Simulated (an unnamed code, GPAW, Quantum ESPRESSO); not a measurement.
# Bands by layer and vacuum level of the (100) face of CsCl-type TiAl (6-atom slab), part 3 of 8

How far below the vacuum do the levels of the (100) face of CsCl-type TiAl (6-atom slab) lie, and where along the normal do they sit?

unnamed code, Quantum ESPRESSO 7.5 and GPAW 26.7.0; DFT, LDA, plane-wave PAW, default files, scalar-relativistic (the session's first sound run).

So far, work function, upper face (eV): step 3 (relaxation) 4.16.

## (4) Layer-resolved bands, DOS and potential (continued)

Maxima picked by a test of local sharpness, so broad peaks and shoulders can be missing; peaks within 0.45 eV of a curve's cut are left out. Valence peaks, by row:

```
photon energy (eV)  binding energy (eV)  height (% of the maximum within 13 eV)  main shell  its share (%)
              21.2                  5.1                                   8.371       Ti 3d          88.99
              21.2                  2.2                                   36.25       Ti 3d          96.43
              21.2                 1.05                                   50.28       Ti 3d          98.64
              21.2                 0.15                                     100       Ti 3d          99.36
               100                  5.1                                   7.989       Ti 3d           79.6
               100                 2.25                                   33.94       Ti 3d          91.02
               100                 1.05                                   46.09       Ti 3d          96.64
               100                 0.15                                     100       Ti 3d          98.73
              1487                  5.6                                   54.42       Al 3s          77.14
              1487                    3                                    36.6       Ti 3d          32.09
              1487                 2.25                                   62.25       Ti 3d          45.29
              1487                 1.05                                   56.98       Ti 3d          70.07
              1487                 0.15                                     100       Ti 3d          74.99
              9252                 7.05                                   66.32       Al 3s          52.82
              9252                 6.15                                    98.1       Al 3s           71.8
              9252                  5.7                                     100       Al 3s          80.19
              9252                  4.2                                   54.07       Al 3s          69.25
              9252                 3.15                                   50.07       Ti 4s          55.41
              9252                  2.3                                   59.44       Ti 4s          49.23
              9252                  1.1                                   32.44       Ti 4s          52.88
              9252                 0.15                                    67.1       Ti 4s          72.35
```

From the Fermi level. Table of planar mean, electrostatic potential by z:

z (Å), planar mean, electrostatic potential (eV) and a bar from the least value:
```
        0       3.74 #############################
        1       3.42 ############################
        2       3.42 ############################
        3       3.42 ############################
        4       3.40 ############################
        5       3.15 ############################
        6       0.58 #####################
        7      -4.37 ##########
        8      -6.27 #####
        9      -7.60 ##
       10      -4.48 #########
       11      -6.23 #####
       12      -8.44 
       13      -4.52 #########
       14      -7.03 ###
       15      -7.12 ###
       16       2.17 #########################
       17       3.89 #############################
       18       4.13 ##############################
       19       4.16 ##############################
       20       4.16 ##############################
       21       4.06 ##############################
```

Shapes are the site's partial DOS without matrix elements, which overweights lines from ligand s bands. Intensity against emission energy less the core level's binding energy, zero at the Fermi level; read off at these points; values in % of the unpolarised maximum:

```
emission energy less the core level's binding energy (eV)  Ti L-alpha  Al K-beta  Al K-beta, E along x  Al K-beta, E along y  Al K-beta, E along z  Al L2,3
                                                   -10.50       0.196      0.856                 0.888                 0.888                 0.793    0.975
                                                   -10.00       0.230       1.09                  1.13                  1.13                  1.01     1.41
                                                    -9.50       0.276       1.50                  1.54                  1.54                  1.42     2.49
                                                    -9.00       0.348       2.38                  2.41                  2.41                  2.31     7.22
                                                    -8.50       0.472       4.00                  4.15                  4.15                  3.69     14.8
                                                    -8.00       0.694       6.41                  6.69                  6.69                  5.85     22.3
                                                    -7.50        1.10       9.67                  10.0                  10.0                  8.94     34.0
                                                    -7.00        1.79       13.1                  14.0                  14.0                  11.4     42.9
                                                    -6.50        3.07       17.2                  18.4                  18.4                  14.9     66.1
                                                    -6.00        5.48       21.8                  23.5                  23.5                  18.6     90.7
                                                    -5.50        9.25       24.6                  26.5                  26.5                  20.8     98.5
                                                    -5.00        11.9       25.2                  27.5                  27.5                  20.7     83.6
                                                    -4.50        11.4       27.2                  29.1                  29.1                  23.2     55.9
                                                    -4.00        11.8       35.0                  35.4                  35.4                  34.0     38.9
                                                    -3.50        13.4       45.6                  47.4                  47.4                  41.9     20.2
                                                    -3.00        22.9       65.3                  70.8                  70.8                  54.2     21.2
                                                    -2.50        37.9       88.0                  89.6                  89.6                  84.8     21.9
                                                    -2.28        48.4       98.8                  99.5                  99.5                  97.4     28.0
                                                    -2.17        50.5       99.8                  99.3                  99.3                   101     26.1
                                                    -2.00        50.5       96.3                  93.5                  93.5                   102     20.2
                                                    -1.50        59.7       79.6                  78.8                  78.8                  81.0     11.3
                                                    -1.00        71.7       57.4                  56.8                  56.8                  58.5     8.93
                                                    -0.50        76.4       32.7                  29.6                  29.6                  38.6     4.33
                                                    -0.18        99.2       24.1                  20.8                  20.8                  29.5     10.9
                                                     0.00        69.0       18.1                  15.4                  15.4                  21.6     6.95
                                                     0.50        7.46       6.05                  5.58                  5.58                  6.67    0.490
                                                     1.00        2.92       3.39                  3.25                  3.25                  3.60    0.389
```

Window up to 1.0 eV. Shell moments, by row:

```
element  shell  occupied states an atom  centre of occupied part (eV)  rms width of occupied part (eV)  centre up to the window's top (eV)  rms width up to the window's top (eV)
     Ti     4s                   0.6375                        -4.651                            2.761                              -3.834                                  3.151
     Ti    4p*                   0.1593                         -2.47                             2.13                              -1.207                                  2.237
     Ti     3d                    3.086                        -1.669                            1.505                              -0.585                                  1.573
     Al     3s                    1.025                        -5.304                            1.714                              -4.805                                  2.329
     Al     3p                    2.092                        -2.918                            1.787                               -2.29                                  2.114
```

Recipe: projected DOS times atomic cross section and asymmetry factor (unpolarised light, 54.7° from the beam), occupied states only, Fermi edge at 77 K, a Lorentzian width of 0.05 eV growing by 0.05 eV per eV of binding energy, and a resolution of 0.15 eV. Each atom is damped by exp[−depth/(λ cos θ)], θ = 0° from the normal, λ from the universal curve. Curves are cut 10 eV under the photon energy, above any shell that the free atom's threshold puts out of reach, or at the lower edge of the window: 10.8 eV at 21.2 eV, 10.8 eV at 100 eV, 10.8 eV at 1486.7 eV and 10.8 eV at 9251.7 eV. A star in tables and legends marks shells that hold the states left over by the projection (1.5 % of the filled ones), a stand-in for orbitals that the files don't project on. Matrix elements of the solid and inelastic losses aren't modelled, nor non-dipole terms, which matter above 3 keV.

Share of each shell in the spectrum's area (%), by photon energy:

```
shell  21.2 eV  100 eV  1486.7 eV  9251.7 eV
Ti 4s      0.6     1.0       17.3       40.3
Ti 3d     96.0    91.8       33.5        2.5
Al 3s      1.6     2.7       38.9       54.4
Al 3p      1.6     4.4        9.2        2.3
```

Cross sections used, in Mb an electron:

```
shell  21.2 eV  100 eV  1486.7 eV  9251.7 eV
Ti 4s    0.081   0.022     2.3e-4     3.3e-6
Ti 3d      2.5    0.44     9.2e-5     4.2e-8
Al 3s     0.15   0.053     3.5e-4     2.9e-6
Al 3p    0.070   0.040     4.0e-5     5.9e-8
```

Regions along c: top from 12.5 to 18.6 Å, middle from 9.4 to 12.4 Å, bottom from 3.0 to 9.4 Å.

States with weight above 0.08 nearest the zero at M of the zone, within the window kept, -8.0 to 1.3 eV (levels that the program groups as degenerate share a row):

```
E (eV)  weight, total  weight, top  weight, middle  weight, bottom
 -4.90           1.00         0.15            0.61            0.24
 -4.01           1.00         0.18            0.22            0.61
 -2.98           2.00         0.75            1.01            0.24
 -2.64           1.00         0.78            0.18            0.04
 -2.52           2.00         0.84            0.76            0.39
 -1.54           2.00         0.02            0.24            1.74
 -1.06           1.00         0.34            0.50            0.17
  0.21           1.00         0.48            0.15            0.37
  0.36           1.00         0.03            0.16            0.81
  0.97           2.00         1.30            0.55            0.15
```

States with weight above 0.08 nearest the zero at Γ of the zone, within the window kept, -8.0 to 1.3 eV (levels that the program groups as degenerate share a row):

```
E (eV)  weight, total  weight, top  weight, middle  weight, bottom
 -4.25           1.00         0.30            0.34            0.36
 -2.48           1.00         0.30            0.22            0.48
 -1.41           1.00         0.50            0.42            0.08
 -1.37           1.00         0.23            0.55            0.22
 -0.96           1.00         0.33            0.07            0.60
 -0.54           1.00         0.51            0.37            0.12
  0.06           1.00         0.98            0.01            0.01
  0.21           2.00         0.60            0.97            0.43
  0.63           1.00         0.00            0.05            0.94
  0.80           2.00         0.78            0.19            1.03
```

States with weight above 0.08 nearest the zero at X of the zone, within the window kept, -8.0 to 1.3 eV (levels that the program groups as degenerate share a row):

```
E (eV)  weight, total  weight, top  weight, middle  weight, bottom
 -0.88           1.00         0.26            0.41            0.34
 -0.48           1.00         0.11            0.43            0.46
 -0.34           1.00         0.70            0.20            0.10
 -0.26           1.00         0.68            0.11            0.21
  0.11           1.00         0.62            0.19            0.19
  0.12           1.00         0.14            0.62            0.24
  0.42           1.00         0.17            0.17            0.67
  0.57           1.00         0.07            0.13            0.80
  0.73           1.00         0.32            0.46            0.22
  0.76           1.00         0.75            0.21            0.04
```

The largest force component on a free atom is 0.010 eV/Å, so the atoms are at rest for these settings too. At the Fermi level the DOS is 7.79 states/eV a cell, and on the broadened curves Ti 3d holds 82 % of the total there.

The run (unnamed code, SCF, states at listed k-points, fields at the nuclei and DOS, LDA, TiAl, 6 atoms, k-mesh 12×12×1, cutoff 420 eV) took 6 s on 8 threads of AMD EPYC 7B13 (Zen 3), shared host.

(Part 3 of 8 ends here.)

[Logs are printed without paths, hosts, clocks, repeated set-up lines and the standing remarks that a program may print on its own settings, such as how far it seeks lower states.]

[Hosts, paths, dates, database ids (printed as entryN), source tags and the programs' standing remarks are cut or masked in the printed files.]

[Maps of the electrostatic potential energy from the unnamed code leave out the sawtooth potential of an applied field or a dipole correction, so their vacuum need not be flat; work functions include it.]
